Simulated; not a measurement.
# Formation energy and levels of the substitutional impurity Y_Mg in MgF2 (P4_2/mnm)

Charge states of Y_Mg in MgF2 (P4_2/mnm), set against the band edges. Model: a cell of 72 host atoms with 1 Mg taken out and 1 Y put in.

Calculated with an electronic-structure code; place-levels on PBEsol runs: charge-transition levels and formation energies with image-charge correction and potential alignment at the atomic sites; PAW set soft_1.

## 1. Starting point

The cell holds 72 atoms: 23 Mg, 48 F and 1 Y. Cell: a = 9.279 Å, b = 9.279 Å, c = 9.191 Å, α = 90.0°, β = 90.0°, γ = 90.0°. It derives from MgF2 (space group P4_2/mnm). Nearest the centre at fractional (0.500, 0.500, 0.667): Y68 at 0.00 Å, F15 at 1.99 Å, F71 at 1.99 Å, F28 at 2.00 Å, F54 at 2.00 Å, F34 at 2.00 Å, F48 at 2.00 Å, Mg62 at 3.06 Å.

Coordinates:

```xyz
72
Lattice="9.2787 0.0000 0.0000 0.0000 9.2787 0.0000 0.0000 0.0000 9.1909" Properties=species:S:1:pos:R:3 pbc="T T T"
Mg    2.3197    2.3197    1.5318
Mg    0.0000    0.0000    0.0000
F     3.2315    3.2315    0.0000
F     3.7276    0.9118    1.5318
F     1.4079    1.4079    0.0000
F     0.9118    3.7276    1.5318
Mg    2.3197    2.3197    4.5955
Mg    0.0000    0.0000    3.0636
F     3.2315    3.2315    3.0636
F     3.7276    0.9118    4.5955
F     1.4079    1.4079    3.0636
F     0.9118    3.7276    4.5955
Mg    2.3197    2.3197    7.6591
Mg    0.0000    0.0000    6.1273
F     3.2315    3.2315    6.1273
F     3.7276    0.9118    7.6591
F     1.4079    1.4079    6.1273
F     0.9118    3.7276    7.6591
Mg    2.3197    6.9591    1.5318
Mg    0.0000    4.6394    0.0000
F     3.2315    7.8709    0.0000
F     3.7276    5.5512    1.5318
F     1.4079    6.0472    0.0000
F     0.9118    8.3669    1.5318
Mg    2.3197    6.9591    4.5955
Mg    0.0000    4.6394    3.0636
F     3.2315    7.8709    3.0636
F     3.7276    5.5512    4.5955
F     1.4079    6.0472    3.0636
F     0.9118    8.3669    4.5955
Mg    2.3197    6.9591    7.6591
Mg    0.0000    4.6394    6.1273
F     3.2315    7.8709    6.1273
F     3.7276    5.5512    7.6591
F     1.4079    6.0472    6.1273
F     0.9118    8.3669    7.6591
Mg    6.9591    2.3197    1.5318
Mg    4.6394    0.0000    0.0000
F     7.8709    3.2315    0.0000
F     8.3669    0.9118    1.5318
F     6.0472    1.4079    0.0000
F     5.5512    3.7276    1.5318
Mg    6.9591    2.3197    4.5955
Mg    4.6394    0.0000    3.0636
F     7.8709    3.2315    3.0636
F     8.3669    0.9118    4.5955
F     6.0472    1.4079    3.0636
F     5.5512    3.7276    4.5955
Mg    6.9591    2.3197    7.6591
Mg    4.6394    0.0000    6.1273
F     7.8709    3.2315    6.1273
F     8.3669    0.9118    7.6591
F     6.0472    1.4079    6.1273
F     5.5512    3.7276    7.6591
Mg    6.9591    6.9591    1.5318
Mg    4.6394    4.6394    0.0000
F     7.8709    7.8709    0.0000
F     8.3669    5.5512    1.5318
F     6.0472    6.0472    0.0000
F     5.5512    8.3669    1.5318
Mg    6.9591    6.9591    4.5955
Mg    4.6394    4.6394    3.0636
F     7.8709    7.8709    3.0636
F     8.3669    5.5512    4.5955
F     6.0472    6.0472    3.0636
F     5.5512    8.3669    4.5955
Mg    6.9591    6.9591    7.6591
Y     4.6394    4.6394    6.1273
F     7.8709    7.8709    6.1273
F     8.3669    5.5512    7.6591
F     6.0472    6.0472    6.1273
F     5.5512    8.3669    7.6591
```

Screening for the image-charge correction: ε∞ = (2.03, 2.03, 2.06), ε0 = (5.73, 5.73, 4.84), from a response run on this crystal (DFPT, PBEsol) at that run's own cell.

The cell's shortest repeat is 9.2 Å.

## 2. What was run first

Levels follow from differences of total energies between charge states, each relaxed by itself.

Each atom starts 0.05 Å or so off its site in a random direction: a symmetric start keeps its symmetry, and would miss off-centre moves and Jahn–Teller distortions. Forces are taken at one point at (¼, ¼, ¼). The cell holds 1 electron more than the neutral one, with a uniform background that keeps it neutral on the whole.

The sampling was tested on the host first: at the k-points planned (1x1x1 shifted 0.25 0.25 0.25) its energy lies 0.000 eV an atom from the dense-mesh value, under the bound of 0.02 eV set for this test; that bounds the host's error, not the defect's.

One state's input; the others differ in charge, spin, start and seed, and in occupations where the table says so.

The input, qm1.relax/input.yaml:

```yaml
crystal:
  lattice:
    - [4.63936861, 0.0, 0.0]
    - [0.0, 4.63936861, 0.0]
    - [0.0, 0.0, 3.06364118]
  atoms:
    - { symbol: Mg, position: [0.5, 0.5, 0.5] }
    - { symbol: Mg, position: [0.0, 0.0, 0.0] }
    - { symbol: F, position: [0.69653738, 0.69653738, 0.0] }
    - { symbol: F, position: [0.80346262, 0.19653738, 0.5] }
    - { symbol: F, position: [0.30346262, 0.30346262, 0.0] }
    - { symbol: F, position: [0.19653738, 0.80346262, 0.5] }
  supercell: [2, 2, 3]
  defects: [{ substitution: { at: 67, symbol: "Y" } }]
total_charge: -1
basis:
  ecutwfc: 420
  xc_grid: 2
hamiltonian:
  xc: pbesol
  pseudopotentials: { kind: paw, paw: { folder: soft_1 }, xc_functional: pbe }
kpoints:
  mp_grid: { grid: [1, 1, 1], shift: [0.25, 0.25, 0.25] }
scf:
  occupations: { method: fixed }
  max_iter: 60
output:
  forces: true
  charged_corrections: { epsilon: [2.03, 2.03, 2.06], static_epsilon: [5.73, 5.73, 4.84] }
relax:
  f_tol: 0.02
  max_steps: 80
  random_displacement: { amplitude: 0.05, seed: 4712 }
checkpoint:
  write: "../qm1.relax.run"
  compress: false
  write_wavefunctions: true
  write_every: 100000
```

The run is started by

```console
$ dft run input.yaml --threads 4 --pin off --max-ram 7536MiB --backend cpu --events-out ev --progress --plain --runs-dir out
```

The relaxed structure is kept and the sampling changed to a 2×2×2 shifted mesh.

The run of this state that the levels use, under PBEsol:

The input, qm1.point/input.yaml:

```yaml
crystal:
  checkpoint: "../qm1.relax.run"
  host: checkpoint
total_charge: -1
basis:
  ecutwfc: 420
  xc_grid: 2
hamiltonian:
  xc: pbesol
  pseudopotentials: { kind: paw, paw: { folder: soft_1 }, xc_functional: pbe }
kpoints:
  mp_grid: { grid: [2, 2, 2], shift: [0.5, 0.5, 0.5] }
scf:
  occupations: { method: fermi_dirac, width: 0.01 }
  max_iter: 60
output:
  forces: true
  eigenvalues: true
  charged_corrections:
    epsilon: [2.03, 2.03, 2.06]
    static_epsilon: [5.73, 5.73, 4.84]
    defect_position: [0.5, 0.5, 0.666667]
  eigenstates: { localisation: true }
  populations: true
  band_densities: [{ bands: [v1, v1] }, { bands: [c1, c1] }]
  write_density: true
  write_potential: true
  volumetric_format: npy
checkpoint:
  read: "../qm1.relax.run"
  write: "../qm1.point.run"
  compress: false
  write_wavefunctions: false
  write_every: 100000
```

Relaxations under PBEsol at one point at (¼, ¼, ¼); times on 4 threads of Arm Neoverse V2, shared host:

```tsv
charge	moment (μB)	occupations	outcome	steps	largest displacement against the far atoms (Å)	time
−1	0	fixed	converged	5	0.23	67 s
0	1	fixed	converged	6	0.23	2.4 min
+1	0	fixed	converged	6	0.16	76 s
−1	2	fixed	converged	6	0.28	2.9 min
```

Single points under PBEsol at a 2×2×2 shifted mesh; times on 4 threads of Arm Neoverse V2, shared host:

```tsv
charge	moment (μB)	occupations	outcome	time
−1	0	fermi-dirac	converged	78 s
0	1	fermi-dirac	converged	3.5 min
+1	0	fermi-dirac	converged	77 s
−1	2	fermi-dirac	converged	3 min
```

Distances (Å) from Y68 to the nearest atoms after relaxation with PBEsol:

```tsv
charge	moment (μB)	1.	2.	3.	4.	5.	6.
−1	0	F 2.14	F 2.14	F 2.20	F 2.20	F 2.20	F 2.20
−1	2	F 2.15	F 2.15	F 2.25	F 2.25	F 2.26	F 2.26
0	1	F 2.14	F 2.14	F 2.20	F 2.20	F 2.21	F 2.21
+1	0	F 2.13	F 2.13	F 2.15	F 2.15	F 2.15	F 2.15
```

## 3. Placing the levels, PBEsol

A charged cell interacts with its images and the background, and its potential has another zero than the host's. place-levels removes the first by a point-charge model, screened by the static dielectric constant since the ions have relaxed around the charge, and the second by comparing potentials at atoms far from the defect.

The host is a run of the defect-free crystal in the same cutoffs, grids and k-points, so that basis and sampling errors cancel in part in the differences. Its band edges come from a run of the primitive cell that searches the zone for them. The host is run in a cell of 18 atoms on a matching mesh. Chemical potentials are energies per atom of Mg (hcp) and Y (hcp), run with the same functional and cutoff.

The input, levels.point.yaml:

```yaml
host:
  run: host.point.run
  levels_from: { run: edges.point.run }
states: [qm1.point.run, q0_M1.point.run, qp1.point.run, qm1_M2.point.run]
geometry_from:
  qm1.point.run: qm1.relax.run
  q0_M1.point.run: q0_M1.relax.run
  qp1.point.run: qp1.relax.run
  qm1_M2.point.run: qm1_M2.relax.run
  host.point.run: host.relax.run
chemical_potentials:
  Mg:
    energy: -1912.054729
    dataset: "<sha256 of the dataset>"
  "Y":
    energy: -3795.090869
    dataset: "<sha256 of the dataset>"
epsilon: [2.03, 2.03, 2.06]
static_epsilon: [5.73, 5.73, 4.84]
vertical:
  - { from: qm1.point.run, to: qm1.point_neutral.run }
  - { from: qp1.point.run, to: qp1.point_neutral.run }
  - { from: qm1_M2.point.run, to: qm1_M2.point_neutral.run }
```

The run is started by

```console
$ dft place-levels levels.point.yaml -- --threads 4 --pin off --max-ram 7536MiB
```

Numbers of over 12 decimals in the logs are rounded to 6 here.

Output:

```text
[... repeated set-up lines and file paths are left out, and long positions are rounded to six places ...]
(+1/0) 6.896 eV above the valence edge, in the conduction band
(0/-1) 6.989 eV above the valence edge (+7.654 eV without the band-filling correction), in the conduction band
formation energy of charge +1: -5.020 eV with the Fermi level at the valence edge
formation energy of charge 0: +1.876 eV with the Fermi level at the valence edge
formation energy of charge -1: +8.865 eV with the Fermi level at the valence edge
vertical -1 to 0: no energy, since no alignment is typed
  the change from vertical[0].from (qm1.point.run) to vertical[0].to (qm1.point_neutral.run): by its potential at epsilon [2.03, 2.03, 2.06] it is spread over the cell along a vector, with an rms radius of about 7.0 Å (4.4 4.5 3.1 Å across the planes of the [...]
vertical +1 to 0: no energy, since no alignment is typed
  the change from vertical[1].from (qp1.point.run) to vertical[1].to (qp1.point_neutral.run): by its potential at epsilon [2.03, 2.03, 2.06] it stands at 0.498 0.502 0.666, with an rms radius of about 4.7 Å (2.8 2.8 2.5 Å across the planes of the cell's [...]
vertical -1 to 0: no energy, since no alignment is typed
  the change from vertical[2].from (qm1_M2.point.run) to vertical[2].to (qm1_M2.point_neutral.run): by its potential at epsilon [2.03, 2.03, 2.06] it stands at 0.498 0.499 0.667, with an rms radius of about 5.1 Å (3.0 2.9 2.9 Å across the planes of the cell's [...]
  edges by pbesol of host.levels_from (edges.point.run), its mesh sampled to repeats of 27.57 Å (the valence edge +0.099 eV and the conduction edge -0.585 eV from those of the host's own run), gap 6.887 eV; the host is sampled to repeats of 26.12 Å
  the defect's cells are sampled to repeats of 26.12 Å, like sampling
  charge +1: -86321.0332 eV with its correction of +0.663 eV, at epsilon [5.73, 5.73, 4.84], aligned at sites: +0.2562 eV, mean over 37 atomic sites at or beyond 4.60 Å from the defect at [0.5000, 0.5000, 0.6667], with +0.000000 for the charge's moments and [...]
  charge 0: +0.000 eV for its dipole among its images, +0.000 omitted
  charge -1: -86302.0734 eV with its correction of -0.043 eV, at epsilon [5.73, 5.73, 4.84], aligned at sites: +0.4503 eV, mean over 37 atomic sites at or beyond 4.60 Å from the defect at [0.5000, 0.5000, 0.6667], with +0.000000 for the charge's moments and [...]
  charge -1: states[3] (qm1_M2.point.run) stands 0.384 eV higher, with a moment of 2.00 μB against 0.00
  of states[2] (qp1.point.run): it parts from the run at its places by a charge that spreads by about 2.8 Å along one vector (1.6 Å or more is wide), by its potential at epsilon [2.03, 2.03, 2.06], taken for that of held ions (one typed too small widens it), [...]
  of states[1] (q0_M1.point.run): its displacements don't fall off away from the defect: farther atoms stand 0.014 Å off the host's places. [...]
  of states[0] (qm1.point.run): it parts from the run at its places by a charge that spreads by about 4.5 Å along one vector (1.6 Å or more is wide), by its potential at epsilon [2.03, 2.03, 2.06], taken for that of held ions (one typed too small widens it), [...]
  of states[3] (qm1_M2.point.run): it parts from the run at its places by a charge that spreads by about 3 Å along one vector (1.6 Å or more is wide), by its potential at epsilon [2.03, 2.03, 2.06], taken for that of held ions (one typed too small widens it), [...]
  of vertical[0].from (qm1.point.run): its displacements don't fall off away from the defect: farther atoms stand 0.014 Å off the host's places. [...]
  of vertical[0].to (qm1.point_neutral.run): its displacements don't fall off away from the defect: farther atoms stand 0.014 Å off the host's places. [...]
  of vertical[1].from (qp1.point.run): its displacements don't fall off away from the defect: farther atoms stand 0.025 Å off the host's places. [...]
  of vertical[1].to (qp1.point_neutral.run): its displacements don't fall off away from the defect: farther atoms stand 0.025 Å off the host's places. [...]
  of vertical[2].from (qm1_M2.point.run): its displacements don't fall off away from the defect: farther atoms stand 0.013 Å off the host's places. [...]
  of vertical[2].to (qm1_M2.point_neutral.run): its displacements don't fall off away from the defect: farther atoms stand 0.013 Å off the host's places. [...]
```

Wall time 0.49 s (4 threads of Arm Neoverse V2, shared host).

Levels between the charges placed, in eV above the valence top:

```tsv
	gap (eV)	(+1/0)	(0/−1)
PBEsol	6.89	6.90	6.99
```

Corrections by state:

```tsv
charge	moment (μB)	image terms and alignment (eV)	band filling (eV)	ε used	over the lowest of its charge, as the program ranks them, band filling apart (eV)
+1	0.0	0.663	-	principal values (4.84, 5.73, 5.73)	0.000
0	1.0	0.000	-	-	0.000
−1	0.0	-0.043	-0.665	principal values (4.84, 5.73, 5.73)	0.000
−1	2.0	0.003	-	principal values (4.84, 5.73, 5.73)	0.384
```

The charged structures listed were also run neutral, and place-levels reads from each pair, by the potential or the spins, how wide the charge is by which they differ; that can be the carrier of either run.

```tsv
charge	rms radius (Å)	spread where it is widest against the cell (Å)	wide from (Å)	reading
+1	4.7	2.79	1.61	wide
−1	7.0	4.48	1.61	wide
```

The neutral runs of these pairs need not share the spin of the lowest neutral state, and very wide values only mean spread over the cell.

From the program's caveats on the states, each cut to its opening words:

- charge +1: it parts from the run at its places by a charge that spreads by about 2.8 Å along one vector (1.6 Å or more is wide), by its potential at epsilon [2.03, 2.03, [...]
- charge +1: its alignment with the host at atomic sites is doubtful: the mean over the far sites moves by +0.0692 eV from their farther parts to their nearer, more than [...]
- charge +1: its displacements don't fall off away from the defect: farther atoms stand 0.025 Å off the host's places
- charge 0 (1 μB), −1: its displacements don't fall off away from the defect: farther atoms stand 0.014 Å off the host's places
- charge −1: it parts from the run at its places by a charge that spreads by about 4.5 Å along one vector (1.6 Å or more is wide), by its potential at epsilon [2.03, 2.03, [...]
- charge −1: a band-filling correction moves a carrier to the host's band edge, which changes its energy by -0.665 eV
- charge −1 (2 μB): it parts from the run at its places by a charge that spreads by about 3 Å along one vector (1.6 Å or more is wide), by its potential at epsilon [2.03, 2.03, [...]
- charge −1 (2 μB): its displacements don't fall off away from the defect: farther atoms stand 0.013 Å off the host's places
- charge −1 (2 μB): its moments are held at its close (magnetization.spin_locking), by a field of 0.188 eV a Bohr magneton, and its energy and levels are of the state that this [...]

The host's formation energy from the elements is -3.531 eV per atom; it sets how far the chemical potentials can move.

Formation energies (eV), F-rich (Δμ(F) = 0.00 eV, Δμ(Mg) = -10.59 eV, Δμ(Y) = 0.00 eV):

```tsv
charge	Fermi level at the valence top	at the conduction bottom
+1	-15.61	-8.73
0	-8.72	-8.72
−1	-1.73	-8.61
```

Formation energies (eV), Mg-rich (Δμ(Mg) = 0.00 eV, Δμ(F) = -5.30 eV, Δμ(Y) = 0.00 eV):

```tsv
charge	Fermi level at the valence top	at the conduction bottom
+1	-5.02	1.87
0	1.88	1.88
−1	8.87	1.98
```

## 4. Effect of the sampling

The relaxations' own energies give the levels at their sampling, for comparison.

The input, levels.relax_mesh.yaml:

```yaml
host:
  run: host.relax.run
  levels_from: { run: edges.relax.run }
states: [qm1.relax.run, q0_M1.relax.run, qp1.relax.run, qm1_M2.relax.run]
chemical_potentials:
  Mg:
    energy: -1912.054729
    dataset: "<sha256 of the dataset>"
  "Y":
    energy: -3795.090869
    dataset: "<sha256 of the dataset>"
```

The run is started by

```console
$ dft place-levels levels.relax_mesh.yaml -- --threads 4 --pin off --max-ram 7536MiB
```

Output:

```text
(+1/0) 6.883 eV above the valence edge, 0.004 eV under the conduction edge
[...]
formation energy of charge +1: -5.020 eV with the Fermi level at the valence edge
formation energy of charge 0: +1.863 eV with the Fermi level at the valence edge
formation energy of charge -1: +8.858 eV with the Fermi level at the valence edge
  edges by pbesol of host.levels_from (edges.relax.run), its mesh sampled to repeats of 27.57 Å (the valence edge +0.099 eV and the conduction edge -0.585 eV from those of the host's own run), gap 6.887 eV; the host is sampled to repeats of 13.06 Å
[... the lines on each state left out ...]
```

Elapsed: 0.16 s, on 4 threads.

Levels between neighbouring charges, in eV above the valence top:

```tsv
	gap (eV)	(+1/0)	(0/−1)
one point at (¼, ¼, ¼)	6.89	6.88	7.00
a 2×2×2 shifted mesh	6.89	6.90	6.99
```

Going from one point at (¼, ¼, ¼) to a 2×2×2 shifted mesh moves the levels that carry no band-filling term by up to 0.01 eV and formation energies against the elements by up to 0.01 eV; band-filling terms, which differ between samplings, are in these energies.

## 5. Outcome

| Quantity | Value |
| --- | --- |
| gap of the host | 6.89 eV (PBEsol) |
| level (plus 1/0) | 6.90 eV above the valence top, past the conduction bottom |
| level (0/minus 1) | 6.99 eV above the valence top, past the conduction bottom (7.65 eV above the valence top without the band-filling term) |
| lowest of the charges placed, just above the valence top (0.02 eV) | +1 |
| lowest of the charges placed, just below the conduction bottom (0.02 eV) | +1 |
| lowest formation energy at mid-gap of the charges run, F-rich | -12.17 eV |
| lowest formation energy at mid-gap of the charges run, Mg-rich | -1.58 eV |

**Reading.** Of the charges placed (−1, 0 and +1), +1 is the lowest from 0.02 eV above the valence top to 0.02 eV below the conduction bottom, a gap of 6.89 eV. (+1/0) lies 0.01 eV from a band edge, less than the doubt on such levels. Charges above +1 were not placed, so these runs say nothing of levels that involve them. States placed: +1 at 0 μB; 0 at 1 μB; −1 at 0 μB and 2 μB. Other spin states or structures, where not listed, weren't placed. The program finds carriers beyond a band edge of the host and adds a band-filling term at charge −1 (-0.66 eV); steps to such a charge show no bound level, and a defect level inside a band would be read the same way. Y is taken at its element; compounds, which aren't counted here, bound the chemical potentials and would shift these formation energies. The lowest formation energy (F-rich) is negative across the gap, so the defect would form by itself: these chemical potentials lie beyond what competing compounds allow, or the host is unstable against it. Going from one point at (¼, ¼, ¼) to a 2×2×2 shifted mesh moves the levels that carry no band-filling term by up to 0.01 eV and formation energies against the elements by up to 0.01 eV; band-filling terms, which differ between samplings, are in these energies. The program doubts the alignment of potentials for at least one state, a sign that the cell is small. What this leaves open: PBEsol makes the gap too small and tends to spread out bound carriers; where a gas molecule sets a chemical potential or the host's formation energy, its binding is uncorrected.

[Logs are printed without paths, hosts, clocks, repeated set-up lines and the standing remarks that a program may print on its own settings, such as how far it seeks lower states.]

[Hosts, paths, dates, database ids (printed as entryN), source tags and the programs' standing remarks are cut or masked in the printed files.]

[Where a table of states has a column of steps, it counts the stored structures, which are thinned; the runs took as many ionic steps or more.]

[A defect's name tells the site on which it was built; relaxed atoms can leave that site.]

[For some hosts the program warned that the k-mesh of the response run may be too coarse for force constants and the static dielectric constant; such warnings are not shown here.]
